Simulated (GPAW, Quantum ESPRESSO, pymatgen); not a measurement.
# GaCo: a ladder of relaxations against experiment

A determination of GaCo (Zeitschrift fuer Metallkunde 73 311 1982; from the Crystallography Open Database) has the symmetry Pm-3m by its coordinates and, in the standard setting, a = 2.8831 Å; the temperature isn't stated. Of 1 other database entry left by a screen for date, conditions and known doubts (one for each paper, copies merged, outliers from papers on other subjects dropped), 1 agrees within 0.3 % on the edges; its volume differs by -0.5 %. The runs start from another database entry of the same phase, one of these (a = 2.8780 Å). The calculations give a static lattice, without the thermal and zero-point expansion that the measured cell holds, so a cell somewhat smaller than measured can be the better one. The base settings aren't converged: a higher cutoff moves the PBE volume by +0.4 %. How near does each level of theory come, and at what cost?

Program: Quantum ESPRESSO 7.5. Level of theory: plane-wave DFT, scalar-relativistic, without spin-orbit coupling; levels PBE, LDA, rVV10, rev-vdW-DF2 and PBE-D3(BJ), program as each step says. Results are calculated unless marked as measured.

## Step 1: The starting structure

The structure is cubic, space group Pm-3m (No. 221). Conventional cell: a = 2.878 Å, b = 2.878 Å, c = 2.878 Å, α = 90.00°, β = 90.00°, γ = 90.00°. Ga has 8 Co at 2.49 Å nearest. Co has 8 Ga at 2.49 Å nearest. Farther neighbours are not listed.

As a file:

```cif
data_structure
_symmetry_space_group_name_H-M 'P 1'
_symmetry_Int_Tables_number 1
_cell_length_a 2.8780
_cell_length_b 2.8780
_cell_length_c 2.8780
_cell_angle_alpha 90.000
_cell_angle_beta 90.000
_cell_angle_gamma 90.000
_cell_volume 23.84
loop_
_atom_site_label
_atom_site_type_symbol
_atom_site_fract_x
_atom_site_fract_y
_atom_site_fract_z
_atom_site_occupancy
Ga1 Ga 0.50000 0.50000 0.50000 1
Co2 Co 0.00000 0.00000 0.00000 1
```

## Step 2: PBE, the base run (Quantum ESPRESSO, GBRV 1.5 ultrasoft)

The work starts with PBE at the base settings of this series. The cutoff is 544 eV.

pw.in reads:

```
&control
  calculation = 'vc-relax'
  pseudo_dir = './'
  outdir = './tmp'
  disk_io = 'none'
  tstress = .true.
  tprnfor = .true.
  forc_conv_thr = 3.89e-04
  etot_conv_thr = 1.0e-4
  nstep = 60
/
&system
  ibrav = 0
  nat = 2
  ntyp = 2
  ecutwfc = 40
  ecutrho = 240
  occupations = 'smearing'
  smearing = 'fd'
  degauss = 0.00367
  nspin = 2
  starting_magnetization(2) = 0.40
/
&electrons
  conv_thr = 1.0e-08
  mixing_beta = 0.4
  electron_maxstep = 120
/
&ions
/
&cell
  press_conv_thr = 0.15
/
ATOMIC_SPECIES
  Ga 69.723 ga_pbe_v1.4.uspp.F.UPF
  Co 58.933 co_pbe_v1.2.uspp.F.UPF
CELL_PARAMETERS angstrom
  2.87800000 0.00000000 0.00000000
  0.00000000 2.87800000 0.00000000
  0.00000000 0.00000000 2.87800000
ATOMIC_POSITIONS crystal
  Ga 0.50000000 0.50000000 0.50000000
  Co 0.00000000 0.00000000 0.00000000
K_POINTS automatic
  11 11 11 0 0 0
```

On the command line:

```
$ OMP_NUM_THREADS=1 mpirun -n 4 pw.x -nk 4 -in pw.in > pw.x.log
```

What it wrote:

```text
Program PWSCF v.7.5 starts

     This program is part of the open-source Quantum ESPRESSO suite
     for quantum simulation of materials; please cite
         "P. Giannozzi et al., J. Phys.:Condens. Matter 21 395502 (2009);
         "P. Giannozzi et al., J. Phys.:Condens. Matter 29 465901 (2017);
         "P. Giannozzi et al., J. Chem. Phys. 152 154105 (2020);
          URL
     in publications or presentations arising from this work. More details at

     Parallel version (MPI & OpenMP), running on       4 processor cores
     Number of MPI processes:                 4
     Threads/MPI process:                     1

     MPI processes distributed on     1 nodes
     361957 MiB available memory on the printing compute node when the environment starts

     Current dimensions of program PWSCF are:
     Max number of different atomic species (ntypx) = 10
     Max number of k-points (npk) =  40000
     Max angular momentum in pseudopotentials (lmaxx) =  4
     Message from routine setup:
     using ibrav=0 with symmetry is DISCOURAGED, use correct ibrav instead

     K-points division:     npool     =       4
     Subspace diagonalization in iterative solution of the eigenvalue problem:
     a serial algorithm will be used

     G-vector sticks info
     --------------------
     sticks:   dense  smooth     PW     G-vecs:    dense   smooth      PW
     Sum         561     373    121                10059     5449    1021

     Using Slab Decomposition

     bravais-lattice index     =            0
     lattice parameter (alat)  =       5.4386  a.u.
     unit-cell volume          =     160.8677 (a.u.)^3
     number of atoms/cell      =            2
     number of atomic types    =            2
     number of electrons       =        36.00
     number of Kohn-Sham states=           22
     kinetic-energy cutoff     =      40.0000  Ry
     charge density cutoff     =     240.0000  Ry
     scf convergence threshold =      1.0E-08
     mixing beta               =       0.4000
     number of iterations used =            8  plain     mixing
     energy convergence thresh.=      1.0E-04
     force convergence thresh. =      3.9E-04
     press convergence thresh. =      1.5E-01
     Exchange-correlation= SLA  PW   PBE  PBE
                           (   1   4   3   4   0   0   0)
     nstep                     =           60

     celldm(1)=   5.438632  celldm(2)=   0.000000  celldm(3)=   0.000000
     celldm(4)=   0.000000  celldm(5)=   0.000000  celldm(6)=   0.000000

     crystal axes: (cart. coord. in units of alat)
               a(1) = (   1.000000   0.000000   0.000000 )
               a(2) = (   0.000000   1.000000   0.000000 )
               a(3) = (   0.000000   0.000000   1.000000 )

     reciprocal axes: (cart. coord. in units 2 pi/alat)
               b(1) = (  1.000000  0.000000  0.000000 )
               b(2) = (  0.000000  1.000000  0.000000 )
               b(3) = (  0.000000  0.000000  1.000000 )

     PseudoPot. # 1 for Ga read from file:
     ./ga_pbe_v1.4.uspp.F.UPF
     Pseudo is Ultrasoft + core correction, Zval = 19.0
     Generated by new atomic code, or converted to UPF format
     Using radial grid of  871 points,  6 beta functions with:
                l(1) =   0
                l(2) =   0
                l(3) =   1
                l(4) =   1
                l(5) =   2
                l(6) =   2
     Q(r) pseudized with  8 coefficients,  rinner =    1.250   1.250   1.250
                                                       1.250   1.250

     PseudoPot. # 2 for Co read from file:
     ./co_pbe_v1.2.uspp.F.UPF
     Pseudo is Ultrasoft + core correction, Zval = 17.0
     Generated by new atomic code, or converted to UPF format
     Using radial grid of  863 points,  6 beta functions with:
                l(1) =   0
                l(2) =   0
                l(3) =   1
                l(4) =   1
[...]
Q(r) pseudized with  8 coefficients,  rinner =    1.200   1.200   1.200
                                                       1.200   1.200

     atomic species   valence    mass     pseudopotential
     Ga               19.00    69.72300     Ga( 1.00)
     Co               17.00    58.93300     Co( 1.00)

     Starting magnetic structure
     atomic species   magnetization
     Ga              0.000
     Co              0.400

     48 Sym. Ops., with inversion, found

   Cartesian axes

     site n.     atom                  positions (alat units)
         1        Ga     tau(   1) = (   0.5000000   0.5000000   0.5000000  )
         2        Co     tau(   2) = (   0.0000000   0.0000000   0.0000000  )

     number of k points=    56  Fermi-Dirac smearing, width (Ry)=  0.0037
     [... k-point list left out ...]

     Dense  grid:    10059 G-vectors     FFT dimensions: (  27,  27,  27)

     Smooth grid:     5449 G-vectors     FFT dimensions: (  24,  24,  24)

     Estimated max dynamical RAM per process >      29.55 MB

     Estimated total dynamical RAM >     103.47 MB

     Check: negative core charge=   -0.000017
     Generating pointlists ...
     new r_m :   0.3572 (alat units)  1.9429 (a.u.) for type    1
     new r_m :   0.3572 (alat units)  1.9429 (a.u.) for type    2

[...]
Generated by new atomic code, or converted to UPF format
     Using radial grid of  871 points,  6 beta functions with:
[...]
Q(r) pseudized with  8 coefficients,  rinner =    1.250   1.250   1.250
                                                       1.250   1.250

     PseudoPot. # 2 for Co read from file:
     ./co_pbe_v1.2.uspp.F.UPF
     Pseudo is Ultrasoft + core correction, Zval = 17.0
     Generated by new atomic code, or converted to UPF format
     Using radial grid of  863 points,  6 beta functions with:
[...]
l(2) =   0
                l(3) =   1
                l(4) =   1
                l(5) =   2
                l(6) =   2
     Q(r) pseudized with  8 coefficients,  rinner =    1.200   1.200   1.200
                                                       1.200   1.200

     atomic species   valence    mass     pseudopotential
     Ga               19.00    69.72300     Ga( 1.00)
     Co               17.00    58.93300     Co( 1.00)

     Starting magnetic structure
     atomic species   magnetization
     Ga              0.000
     Co             -0.000

     48 Sym. Ops., with inversion, found

   Cartesian axes

     site n.     atom                  positions (alat units)
         1        Ga     tau(   1) = (   0.4999051   0.4999051   0.4999051  )
         2        Co     tau(   2) = (   0.0000000   0.0000000   0.0000000  )

     number of k points=    56  Fermi-Dirac smearing, width (Ry)=  0.0037
     [... k-point list left out ...]

     Dense  grid:    10059 G-vectors     FFT dimensions: (  27,  27,  27)

     Smooth grid:     5449 G-vectors     FFT dimensions: (  24,  24,  24)

     Estimated max dynamical RAM per process >      29.70 MB

     Estimated total dynamical RAM >     104.08 MB

     Check: negative core charge=   -0.000017
     Generating pointlists ...

     Initial potential from superposition of free atoms

     starting charge      34.0000, renormalised to      36.0000
     Starting wfcs are   25 randomized atomic wfcs

[...]
per-process dynamical memory:    36.3 Mb

     Self-consistent Calculation

[...]
c_bands:  1 eigenvalues not converged
     c_bands:  1 eigenvalues not converged
     c_bands:  1 eigenvalues not converged
     c_bands:  1 eigenvalues not converged
     c_bands:  1 eigenvalues not converged
[...]
total energy              =    -713.86417357 Ry
[...]
iteration #  9     ecut=    40.00 Ry     beta= 0.40
     Davidson diagonalization with overlap
     ethr =  2.45E-08,  avg # of iterations =  4.1

     total cpu time spent up to now is       22.0 secs

     total energy              =    -713.86417677 Ry
     estimated scf accuracy    <       0.00000048 Ry

     total magnetization       =    -0.00 Bohr mag/cell
     absolute magnetization    =     0.00 Bohr mag/cell

     iteration # 10     ecut=    40.00 Ry     beta= 0.40
     Davidson diagonalization with overlap
     ethr =  1.34E-09,  avg # of iterations =  1.3

     total cpu time spent up to now is       22.4 secs

     total energy              =    -713.86417667 Ry
     estimated scf accuracy    <       0.00000044 Ry

     total magnetization       =    -0.00 Bohr mag/cell
     absolute magnetization    =     0.00 Bohr mag/cell

     iteration # 11     ecut=    40.00 Ry     beta= 0.40
     Davidson diagonalization with overlap
     ethr =  1.22E-09,  avg # of iterations =  2.1

     total cpu time spent up to now is       22.9 secs

     total energy              =    -713.86417673 Ry
     estimated scf accuracy    <          1.4E-09 Ry

     total magnetization       =    -0.00 Bohr mag/cell
     absolute magnetization    =     0.00 Bohr mag/cell

     iteration # 12     ecut=    40.00 Ry     beta= 0.40
     Davidson diagonalization with overlap
     ethr =  3.75E-12,  avg # of iterations =  2.7

     total cpu time spent up to now is       23.5 secs

     total energy              =    -713.86417673 Ry
     estimated scf accuracy    <          2.0E-10 Ry

     total magnetization       =    -0.00 Bohr mag/cell
     absolute magnetization    =     0.00 Bohr mag/cell

     iteration # 13     ecut=    40.00 Ry     beta= 0.40
     Davidson diagonalization with overlap
     ethr =  5.53E-13,  avg # of iterations =  2.1

     Magnetic moment per site  (integrated on atomic sphere of radius R)
     atom   1 (R=0.357)  charge= 17.2166  magn=  0.0000
     atom   2 (R=0.357)  charge= 15.6960  magn= -0.0001

     total cpu time spent up to now is       24.0 secs

     End of self-consistent calculation
     [... eigenvalues left out ...]
     the Fermi energy is    17.9610 ev

!    total energy              =    -713.86417673 Ry
     estimated scf accuracy    <          5.7E-11 Ry
     smearing contrib. (-TS)   =      -0.00075441 Ry
     internal energy E=F+TS    =    -713.86342231 Ry

     The total energy is F=E-TS. E is the sum of the following terms:
     one-electron contribution =    -442.83660389 Ry
     hartree contribution      =     244.81750612 Ry
     xc contribution           =     -81.40737584 Ry
     ewald contribution        =    -434.43694870 Ry

     total magnetization       =    -0.00 Bohr mag/cell
     absolute magnetization    =     0.00 Bohr mag/cell

     convergence has been achieved in  13 iterations

     Forces acting on atoms (cartesian axes, Ry/au):

     atom    1 type  1   force =     0.00000000    0.00000000    0.00000000
     atom    2 type  2   force =     0.00000000    0.00000000    0.00000000

     Total force =     0.000000     Total SCF correction =     0.000000

     Computing stress (Cartesian axis) and pressure

          total   stress  (Ry/bohr**3)                   (kbar)     P=        0.20
   0.00000137   0.00000000   0.00000000            0.20        0.00        0.00
   0.00000000   0.00000137   0.00000000            0.00        0.20        0.00
   0.00000000   0.00000000   0.00000137            0.00        0.00        0.20

     Message from routine punch:
     Nothing written, as per user request (disk_io='none')

     [... timings left out ...]
=------------------------------------------------------------------------------=
   JOB DONE.
=------------------------------------------------------------------------------=
```

Run time: 25 s. Hardware: 4 MPI ranks of Arm Neoverse V2, shared host; peak memory 0.28 GiB.

Little changed from the start: no atom moved by 0.005 Å and no cell edge by 0.1 %.

Quantum ESPRESSO ends a cell relaxation with one calculation on a basis chosen anew, whose energy isn't comparable with those of the walk. The program keeps the symmetry of the start, so no distortion to lower symmetry was tested.

Conventional cell: a = 2.8775 Å (-0.20 %); volume 11.912 Å³ an atom; the starting moments died out.

PBE: volume error -0.6 %.

## Step 3: LDA

LDA binds too strongly as a rule, so it should give a small cell.

Edit pw.in of step 2 so:

```diff
@@ -34,4 +34,4 @@
 ATOMIC_SPECIES
-  Ga 69.723 ga_pbe_v1.4.uspp.F.UPF
-  Co 58.933 co_pbe_v1.2.uspp.F.UPF
+  Ga 69.723 ga_lda_v1.4.uspp.F.UPF
+  Co 58.933 co_lda_v1.2.uspp.F.UPF
 CELL_PARAMETERS angstrom
```

What it wrote:

```text
[banner, memory and clock lines left out]
Program PWSCF v.7.5 starts

          URL

     Message from routine setup:
     using ibrav=0 with symmetry is DISCOURAGED, use correct ibrav instead

     G-vector sticks info

     bravais-lattice index     =            0
     lattice parameter (alat)  =       5.4386  a.u.
     unit-cell volume          =     160.8677 (a.u.)^3
     number of atoms/cell      =            2
[...]
Computing stress (Cartesian axis) and pressure

          total   stress  (Ry/bohr**3)                   (kbar)     P=        2.38
[...]
0.00000000   0.00001615   0.00000000            0.00        2.38        0.00
   0.00000000   0.00000000   0.00001615            0.00        0.00        2.38

     Message from routine punch:
     Nothing written, as per user request (disk_io='none')

     [... timings left out ...]
[key lines of the parts left out:]
!    total energy              =    -713.36705903 Ry
total magnetization       =     0.00 Bohr mag/cell
the Fermi energy is    19.2390 ev
convergence has been achieved in  13 iterations
```

Wall time 31 s (4 MPI ranks); peak memory 0.27 GiB.

Conventional cell: a = 2.8060 Å (-2.67 %); volume 11.046 Å³ an atom; the starting moments died out.

LDA: volume error -7.8 %, against -0.6 % for PBE; the final pressure is +0.24 GPa.

The run started with spin, lost its moment and ended off zero pressure; the cause wasn't traced, so it is left out of the comparison.

## Step 4: rVV10

rVV10 joins a stiff exchange to a nonlocal correlation term; it runs on the PBE potentials.

Edit pw.in of step 3 so:

```diff
@@ -20,2 +20,3 @@
   degauss = 0.00367
+  input_dft = 'rvv10'
   nspin = 2
@@ -34,4 +35,4 @@
 ATOMIC_SPECIES
-  Ga 69.723 ga_lda_v1.4.uspp.F.UPF
-  Co 58.933 co_lda_v1.2.uspp.F.UPF
+  Ga 69.723 ga_pbe_v1.4.uspp.F.UPF
+  Co 58.933 co_pbe_v1.2.uspp.F.UPF
 CELL_PARAMETERS angstrom
```

What it wrote:

```text
[banner, memory and clock lines left out]
Program PWSCF v.7.5 starts

          URL

     IMPORTANT: XC functional enforced from input :
     Exchange-correlation= RVV10
                           (   1   4  13   4  26   0   0)
     Any further DFT definition will be discarded
     Please, verify this is what you really want

     Message from routine setup:
[...]
Computing stress (Cartesian axis) and pressure

          total   stress  (Ry/bohr**3)                   (kbar)     P=        0.01
[...]
0.00000000   0.00000009   0.00000000            0.00        0.01        0.00
   0.00000000   0.00000000   0.00000009            0.00        0.00        0.01

     Message from routine punch:
     Nothing written, as per user request (disk_io='none')

     [... timings left out ...]
[key lines of the parts left out:]
!    total energy              =    -714.28388778 Ry
total magnetization       =    -0.00 Bohr mag/cell
the Fermi energy is    17.7054 ev
convergence has been achieved in  16 iterations
```

It took 36 s on 4 MPI ranks; peak memory 0.32 GiB.

Conventional cell: a = 2.8918 Å (+0.30 %); volume 12.091 Å³ an atom; the starting moments died out.

rVV10: volume error +0.9 %, against -0.6 % for PBE; the edges move by 0.50 % at most.

(Part 1 of 2 ends here.)

[Logs are printed without paths, hosts, clocks, repeated set-up lines and the standing remarks that a program may print on its own settings, such as how far it seeks lower states.]

[Hosts, paths, dates, database ids (printed as entryN), source tags and the programs' standing remarks are cut or masked in the printed files.]

[Quantum ESPRESSO's closing line is left out.]
